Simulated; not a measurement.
# ZnS2 (Pa-3): a band-gap study from LDA to G0W0 at the band limit, part 2 of 3

Wanted: the gap of ZnS2 (Pa-3) by functionals, hybrids and G0W0, carried to the basis limit, with what remains uncertain.

Density functionals, hybrids, G0W0, plane waves, PAW. Known limits of the many-body steps: not at the basis limit; coarse k mesh.

So far. Step 5 (PBE0): The gap stands +1.95 eV against LDA. Step 6 (Dielectric tensor): One over ε∞ averages 0.11, well under the quarter of exact exchange in PBE0, which by this rule of thumb may open the gap too far.

In doubt: masses and optical values from hybrid runs of this build are listed as unsure (step 10), which bears on the screening that GW takes from such a start.

### Step 7. G0W0, 2×2×2 mesh, 158 empty bands, screening to 48 eV

Now the one-shot GW correction: screening in the RPA, then the self-energy of the levels asked for.

This step: G0W0 on LDA, plane waves, PAW.

input.yaml

```yaml
crystal:
  lattice:
    - [5.94543046, 0.0, 0.0]
    - [0.0, 5.94543046, 0.0]
    - [0.0, 0.0, 5.94543046]
  atoms:
    - { symbol: Zn, position: [0.5, 0.5, 0.0] }
    - { symbol: Zn, position: [0.5, 0.0, 0.5] }
    - { symbol: Zn, position: [0.0, 0.5, 0.5] }
    - { symbol: Zn, position: [0.0, 0.0, 0.0] }
    - { symbol: S, position: [0.10024639, 0.89975361, 0.39975361] }
    - { symbol: S, position: [0.89975361, 0.39975361, 0.10024639] }
    - { symbol: S, position: [0.39975361, 0.10024639, 0.89975361] }
    - { symbol: S, position: [0.60024639, 0.60024639, 0.60024639] }
    - { symbol: S, position: [0.89975361, 0.10024639, 0.60024639] }
    - { symbol: S, position: [0.10024639, 0.60024639, 0.89975361] }
    - { symbol: S, position: [0.60024639, 0.89975361, 0.10024639] }
    - { symbol: S, position: [0.39975361, 0.39975361, 0.39975361] }
kpoints:
  mp_grid: { grid: [2, 2, 2] }
hamiltonian:
  xc: lda
scf:
  occupations: { method: fixed }
gw:
  n_empty_bands: 158
  ecut_chi: 48
  qp_bands: [v4, c4]
  qp_kpoints: band_edges
  screening: { model: contour_deformation }
```

Command:

```console
dft run input.yaml --threads 24 --pin off --max-ram 82944MiB --backend cuda --events-out ev --progress --plain --runs-dir out --devices 1 --max-vram 78GiB
```

Numbers of over 12 decimals in the logs are rounded to 6 here.

Log:

```text
GPUs: using 1 of 1 available (devices: 1).
[...]
GPU FFT provider: cuFFT
GPU libraries: cuBLAS 13.8.1, cuFFT 12.4.0, cuSOLVER 12.3.2
[...]
Crystal: 12 atoms, lattice volume = 210.160 Å³
Basis set: ecut = 420 eV, 4067 PW (Γ)
Bands: 60, of which v1, the nominal top of the filled ones, is band 48 counted from 1 (47 counted from 0)
Symmetry: 24 space group operations
[...]
k-points: 4 of 8
[...]
0    52     10.7091   -10.2869    -4.5574   -15.9788  0.7365    11.8651    11.8436  root
[...]
3    49      9.7672    -9.5993    -3.9799   -14.6200  0.7746    10.8304    10.8080  root
     3    50      9.7672    -9.5993    -3.9799   -14.6200  0.7746    10.8304    10.8080  root
     3    51      9.7672    -9.5993    -3.9799   -14.6200  0.7746    10.8304    10.8080  root
     3    52      9.7672    -9.5993    -3.9799   -14.6200  0.7746    10.8304    10.8080  root
[key lines of the parts left out:]
SCF converged after 7 iterations
Free energy (F): -19946.305837 eV
Fermi energy:    7.937155 eV
```

It took 1.6 s on 1 × NVIDIA GB200 (shared by 2 runs) with 24 threads of Arm Neoverse V2, shared host; peak memory 1.2 GiB; 3.7 s of CPU time.

This step gave:

- bands summed: 206
- RPA ε∞ on this mesh (eigenvalues): 9.722, 9.722, 9.722
- plane waves in the screening matrix: 171
- G0W0 gap on the mesh: 2.692 eV
- k of the valence top: 0, 0, 0
- k of the conduction bottom: 0, 0, 0
- starting gap on the mesh: 1.635 eV
- least direct G0W0 gap on the computed points: 2.692 eV

The gap on the mesh goes from 1.63 eV to 2.69 eV, a correction of +1.06 eV. Between the two edge states, bare exchange in place of the xc potential would open the gap by 7.93 eV, and correlation takes back 6.87 eV. The start differs from the 1.26 eV found before because this mesh misses an edge.

### Step 8. G0W0, 2×2×2 mesh, 448 empty bands, screening to 96 eV

Another rung: the empty bands reach about as high as the screening cutoff, so the two stay in balance.

input.yaml: that of step 7 with these lines changed.

```diff
@@ -25,4 +25,4 @@
 gw:
-  n_empty_bands: 158
-  ecut_chi: 48
+  n_empty_bands: 448
+  ecut_chi: 96
   qp_bands: [v4, c4]
```

Log:

```text
GPUs: using 1 of 1 available (devices: 1).
[...]
GPU FFT provider: cuFFT
GPU libraries: cuBLAS 13.8.1, cuFFT 12.4.0, cuSOLVER 12.3.2
[...]
Crystal: 12 atoms, lattice volume = 210.160 Å³
Basis set: ecut = 420 eV, 4067 PW (Γ)
Bands: 60, of which v1, the nominal top of the filled ones, is band 48 counted from 1 (47 counted from 0)
Symmetry: 24 space group operations
[...]
k-points: 4 of 8
[...]
0    52     10.7091   -10.2869    -4.9189   -15.9788  0.7296    11.4919    11.4820  root
[...]
3    49      9.7672    -9.5993    -4.3096   -14.6200  0.7705    10.4873    10.4783  root
     3    50      9.7672    -9.5993    -4.3096   -14.6200  0.7705    10.4873    10.4783  root
     3    51      9.7672    -9.5993    -4.3096   -14.6200  0.7705    10.4873    10.4783  root
     3    52      9.7672    -9.5993    -4.3096   -14.6200  0.7705    10.4873    10.4783  root
[key lines of the parts left out:]
SCF converged after 7 iterations
Free energy (F): -19946.305837 eV
Fermi energy:    7.937155 eV
```

Elapsed: 3.2 s, on 1 × NVIDIA GB200 (shared by 2 runs) with 24 threads; peak memory 1.5 GiB.

This step gave:

| Quantity | Value |
| --- | --- |
| bands summed | 496 |
| RPA ε∞ on this mesh (eigenvalues) | 9.657, 9.657, 9.657 |
| plane waves in the screening matrix | 461 |
| G0W0 gap on the mesh | 2.678 eV |
| k of the valence top | 0, 0, 0 |
| k of the conduction bottom | 0, 0, 0 |
| starting gap on the mesh | 1.635 eV |
| least direct G0W0 gap on the computed points | 2.678 eV |

Against the run with 2×2×2 mesh, 158 empty bands, screening to 48 eV, the gap moves by −0.014 eV.

### Step 9. G0W0, 2×2×2 mesh, 965 empty bands, screening to 160 eV

input.yaml: that of step 8 with these lines changed.

```diff
@@ -25,4 +25,4 @@
 gw:
-  n_empty_bands: 448
-  ecut_chi: 96
+  n_empty_bands: 965
+  ecut_chi: 160.0
   qp_bands: [v4, c4]
```

Log:

```text
GPUs: using 1 of 1 available (devices: 1).
[...]
GPU FFT provider: cuFFT
GPU libraries: cuBLAS 13.8.1, cuFFT 12.4.0, cuSOLVER 12.3.2
[...]
Crystal: 12 atoms, lattice volume = 210.160 Å³
Basis set: ecut = 420 eV, 4067 PW (Γ)
Bands: 60, of which v1, the nominal top of the filled ones, is band 48 counted from 1 (47 counted from 0)
Symmetry: 24 space group operations
[...]
k-points: 4 of 8
[...]
GPU buffer pool allocated for 64000 grid points (all kernels)
[...]
SCF iter   1: F=—  HF=-19946.332267 eV  |F-HF|=—  |Δ(HF+E_count)|=         —  Δρ=6.79e-3  dr2=8.00e-2  ethr=1.77e-3  ⟨swp⟩=5.2  Hψ=939  notcnv=0  defer=34
[...]
SCF iter   7: F=-19946.305837 eV  HF=-19946.305837 eV  |F-HF|=1.80e-9  |Δ(HF+E_count)|=   1.91e-7  Δρ=2.95e-6  dr2=1.77e-8  ethr=1.04e-10  ⟨swp⟩=11.8  Hψ=931  notcnv=0
SCF 1 converged in 7 iterations: F = -19946.305837 eV  dr2 = 1.77e-8
[...]
G₀W₀ screening: q 1/4
[... further progress lines ...]
SCF converged after 7 iterations
Free energy (F): -19946.305837 eV
[...]
Internal energy: -19946.305837 eV  (E = F + TS)
E sigma→0 (E₀):  -19946.305837 eV
Fermi energy:    7.937155 eV
[...]
--- Band table (eV) ---
  k-point 0: bands = [... 44 lower, 7.2139, 7.2139, 7.9372, 7.9372, 9.5717, 10.0776, 10.7091, 10.7091, ... 8 higher]
  k-point 1: bands = [... 44 lower, 6.1030, 6.1030, 7.7150, 7.7150, 9.7446, 9.7446, 9.8002, 9.8002, ... 8 higher]
  k-point 2: bands = [... 44 lower, 6.2640, 6.2640, 6.2640, 6.2640, 9.6002, 9.6002, 9.6002, 9.6002, ... 8 higher]
  k-point 3: bands = [... 44 lower, 5.5703, 5.5703, 5.5703, 5.5703, 9.7672, 9.7672, 9.7672, 9.7672, ... 8 higher]
[...]
0    45      7.2139   -21.1991     2.3142   -18.3129  0.7502     6.6358     6.6420  root
     0    46      7.2139   -21.1991     2.3142   -18.3129  0.7502     6.6358     6.6420  root
     0    47      7.9372   -21.7102     2.1850   -18.9695  0.7524     7.3768     7.3815  root
     0    48      7.9372   -21.7102     2.1850   -18.9695  0.7524     7.3768     7.3815  root
     0    49      9.5717    -8.6448    -4.6611   -13.8342  0.7555    10.1052    10.1000  root
     0    50     10.0776   -10.7043    -4.8877   -16.1628  0.7702    10.6536    10.6484  root
     0    51     10.7091   -10.2869    -5.1391   -15.9788  0.7280    11.2772    11.2619  root
     0    52     10.7091   -10.2869    -5.1391   -15.9788  0.7280    11.2772    11.2619  root
     1    45      6.1030   -20.5287     2.5026   -17.4775  0.7445     5.5479     5.5545  root
     1    46      6.1030   -20.5287     2.5026   -17.4775  0.7445     5.5479     5.5545  root
     1    47      7.7150   -20.9845     2.0954   -18.3555  0.7521     7.1770     7.1815  root
     1    48      7.7150   -20.9845     2.0954   -18.3555  0.7521     7.1770     7.1815  root
     1    49      9.7446   -10.1632    -4.5828   -15.2373  0.7592    10.2402    10.2358  root
     1    50      9.7446   -10.1632    -4.5828   -15.2373  0.7592    10.2402    10.2358  root
     1    51      9.8002    -9.7946    -4.5695   -14.8514  0.7578    10.2920    10.2875  root
     1    52      9.8002    -9.7946    -4.5695   -14.8514  0.7578    10.2920    10.2875  root
     2    45      6.2640   -20.4540     2.4373   -17.4656  0.7380     5.7129     5.7130  root
     2    46      6.2640   -20.4540     2.4373   -17.4656  0.7380     5.7129     5.7130  root
     2    47      6.2640   -20.4540     2.4373   -17.4656  0.7380     5.7129     5.7130  root
     2    48      6.2640   -20.4540     2.4373   -17.4656  0.7380     5.7129     5.7130  root
     2    49      9.6002    -9.7819    -4.5134   -14.7880  0.7648    10.0971    10.0930  root
     2    50      9.6002    -9.7819    -4.5134   -14.7880  0.7648    10.0971    10.0930  root
     2    51      9.6002    -9.7819    -4.5134   -14.7880  0.7648    10.0971    10.0930  root
     2    52      9.6002    -9.7819    -4.5134   -14.7880  0.7648    10.0971    10.0930  root
     3    45      5.5703   -17.4504     2.3374   -14.5785  0.7381     5.0282     5.0359  root
     3    46      5.5703   -17.4504     2.3374   -14.5785  0.7381     5.0282     5.0359  root
     3    47      5.5703   -17.4504     2.3374   -14.5785  0.7381     5.0282     5.0359  root
     3    48      5.5703   -17.4504     2.3374   -14.5785  0.7381     5.0282     5.0359  root
     3    49      9.7672    -9.5993    -4.4976   -14.6200  0.7697    10.2948    10.2902  root
     3    50      9.7672    -9.5993    -4.4976   -14.6200  0.7697    10.2948    10.2902  root
     3    51      9.7672    -9.5993    -4.4976   -14.6200  0.7697    10.2948    10.2902  root
     3    52      9.7672    -9.5993    -4.4976   -14.6200  0.7697    10.2948    10.2902  root
```

The job ended after 4.6 s (1 × NVIDIA GB200 (shared by 2 runs) with 24 threads; peak memory 2.1 GiB; 12 s of CPU time).

Numbers from this step:

```yaml
bands_summed: 1013
rpa_eps_infinity_on_this_mesh_eigenvalues: 9.640, 9.640, 9.640
plane_waves_in_the_screening_matrix: 949
q_points_in_the_mesh: 8
g0w0_gap_on_the_mesh: 2.711 eV
k_of_the_valence_top: 0, 0, 0
k_of_the_conduction_bottom: 0, -0.5, -0.5
starting_gap_on_the_mesh: 1.635 eV
z_at_the_valence_top: 0.7524
z_at_the_conduction_bottom: 0.7648
least_direct_g0w0_gap_on_the_computed_points: 2.718 eV
```

Against the run with 2×2×2 mesh, 448 empty bands, screening to 96 eV, the gap moves by +0.03 eV.

Limits: finite bands, cutoff and mesh; coarse k mesh. v1 is the top filled band, c1 the lowest empty one. Levels before and after the correction, in eV, zero at the valence-band top of each column:

```csv
,conduction bottom,valence top
Kohn-Sham,1.63,0.00
G0W0,2.71,0.00
```

```csv
,level,occupation,energy (eV)
Kohn-Sham,Γ v3,2,-0.723
Kohn-Sham,Γ v2-v1,2,0.000
Kohn-Sham,Γ c1,0,1.635
Kohn-Sham,Γ c2,0,2.140
Kohn-Sham,Γ c3,0,2.772
Kohn-Sham,(0 -0.5 -0.5) v3-v1,2,-1.673
Kohn-Sham,(0 -0.5 -0.5) c1-c3,0,1.663
G0W0,Γ v3,2,-0.740
G0W0,Γ v2-v1,2,0.000
G0W0,Γ c1,0,2.718
G0W0,Γ c2,0,3.267
G0W0,Γ c3,0,3.880
G0W0,(0 -0.5 -0.5) v3-v1,2,-1.669
G0W0,(0 -0.5 -0.5) c1-c3,0,2.712
```

How the two edges are built up, in eV (the quasiparticle level is the starting level plus Σx plus Σc less Vxc):

```csv
run,edge,start,Σx,Σc,Vxc,Z,QP
206 bands,valence top,7.94,-21.71,2.68,-18.97,0.76,7.88
206 bands,conduction bottom,9.57,-8.64,-4.19,-13.83,0.76,10.57
496 bands,valence top,7.94,-21.71,2.39,-18.97,0.75,7.59
496 bands,conduction bottom,9.57,-8.64,-4.49,-13.83,0.76,10.27
1013 bands,valence top,7.94,-21.71,2.19,-18.97,0.75,7.38
1013 bands,conduction bottom,9.60,-9.78,-4.51,-14.79,0.76,10.09
```

 Where G0W0 reorders the edges (1013 bands), the two states listed lie further apart at the start than the starting gap.

### Step 10. G0W0@HSE06, 2×2×2 mesh, 448 empty bands, screening to 96 eV

The same correction from a different start measures what one shot leaves open. Bands and cutoff differ from the step before, so it is read against an earlier run that matches them.

This step: G0W0 on HSE06, plane waves, PAW.

input.yaml: that of step 9 with these lines changed.

```diff
@@ -21,3 +21,3 @@
 hamiltonian:
-  xc: lda
+  xc: hse06
 scf:
@@ -25,4 +25,4 @@
 gw:
-  n_empty_bands: 965
-  ecut_chi: 160.0
+  n_empty_bands: 448
+  ecut_chi: 96
   qp_bands: [v4, c4]
```

Log:

```text
GPUs: using 1 of 1 available (devices: 1).
[...]
Crystal: 12 atoms, lattice volume = 210.160 Å³
Basis set: ecut = 420 eV, 4067 PW (Γ)
Bands: 60, of which v1, the nominal top of the filled ones, is band 48 counted from 1 (47 counted from 0)
Symmetry: 24 space group operations
[...]
k-points: 4 of 8
[...]
0    50     11.1808   -10.0663    -4.3877   -14.7466  0.8045    11.4742    11.4734  root
     0    51     11.6729    -9.8947    -4.5103   -14.7687  0.7782    12.0384    12.0365  root
     0    52     11.6729    -9.8947    -4.5103   -14.7687  0.7782    12.0384    12.0365  root
[...]
3    49     10.6777    -8.9290    -4.0717   -13.2858  0.8046    10.9636    10.9628  root
     3    50     10.6777    -8.9290    -4.0717   -13.2858  0.8046    10.9636    10.9628  root
     3    51     10.6777    -8.9290    -4.0717   -13.2858  0.8046    10.9636    10.9628  root
     3    52     10.6777    -8.9290    -4.0717   -13.2858  0.8046    10.9636    10.9628  root
```

It took 12 s on 1 × NVIDIA GB200 (shared by 2 runs) with 24 threads; peak memory 1.7 GiB.

This step gave:

| Quantity | Value |
| --- | --- |
| bands summed | 496 |
| RPA ε∞ on this mesh (eigenvalues) | 6.241, 6.241, 6.241 |
| plane waves in the screening matrix | 461 |
| G0W0 gap on the mesh | 3.299 eV |
| k of the valence top | 0, 0, 0 |
| k of the conduction bottom | 0, 0, 0 |
| starting gap on the mesh | 2.900 eV |
| least direct G0W0 gap on the computed points | 3.299 eV |

Against the run with 2×2×2 mesh, 448 empty bands, screening to 96 eV on LDA, the gap moves by +0.62 eV, while the start moved by +1.27 eV.

### Step 11. G0W0@LDA, 2×2×2 mesh, 448 empty bands, screening to 96 eV, plasmon pole

A plasmon pole stands in for the full frequency dependence of the screening; this run shows what that costs in accuracy.

This step: G0W0 on LDA, plane waves, PAW.

input.yaml: that of step 10 with these lines changed.

```diff
@@ -21,3 +21,3 @@
 hamiltonian:
-  xc: hse06
+  xc: lda
 scf:
@@ -29,2 +29,2 @@
   qp_kpoints: band_edges
-  screening: { model: contour_deformation }
+  screening: { model: godby_needs }
```

Log:

```text
GPUs: using 1 of 1 available (devices: 1).
[...]
GPU FFT provider: cuFFT
GPU libraries: cuBLAS 13.8.1, cuFFT 12.4.0, cuSOLVER 12.3.2
[...]
Crystal: 12 atoms, lattice volume = 210.160 Å³
Basis set: ecut = 420 eV, 4067 PW (Γ)
Bands: 60, of which v1, the nominal top of the filled ones, is band 48 counted from 1 (47 counted from 0)
Symmetry: 24 space group operations
[...]
k-points: 4 of 8
[...]
0    52     10.7091   -10.2869    -4.8316   -15.9788  0.7745    11.5758    11.5694  root
[...]
3    49      9.7672    -9.5993    -4.2811   -14.6200  0.7936    10.5101    10.5067  root
     3    50      9.7672    -9.5993    -4.2811   -14.6200  0.7936    10.5101    10.5067  root
     3    51      9.7672    -9.5993    -4.2811   -14.6200  0.7936    10.5101    10.5067  root
     3    52      9.7672    -9.5993    -4.2811   -14.6200  0.7936    10.5101    10.5067  root
[key lines of the parts left out:]
SCF converged after 7 iterations
Free energy (F): -19946.305837 eV
Fermi energy:    7.937155 eV
```

The job ended after 2.5 s (1 × NVIDIA GB200 (shared by 2 runs) with 24 threads; peak memory 1.7 GiB).

Numbers from this step:

```
bands summed                                 : 496
plasmon-pole fit frequency                   : 25.10 eV
RPA ε∞ on this mesh (eigenvalues)            : 9.657, 9.657, 9.657
plane waves in the screening matrix          : 461
G0W0 gap on the mesh                         : 2.695 eV
k of the valence top                         : 0, 0, 0
k of the conduction bottom                   : 0, 0, 0
starting gap on the mesh                     : 1.635 eV
least direct G0W0 gap on the computed points : 2.695 eV
```

Against the run with 2×2×2 mesh, 448 empty bands, screening to 96 eV, the gap moves by +0.017 eV.

(Part 2 of 3 ends here.)

[Paths, hosts, dates, memory and timing lines, banners, echoed tables and standing remarks are left out of the program output.]

[Logs are printed without paths, hosts, clocks, repeated set-up lines and the standing remarks that a program may print on its own settings, such as how far it seeks lower states.]

[Runs of the session that timed out or met a known fault of the program may be left out.]

[Cells called generated may have been cut or substituted from an entry of the Crystallography Open Database or the Materials Project.]

[Hosts, paths, dates, database ids (printed as entryN), source tags and the programs' standing remarks are cut or masked in the printed files.]
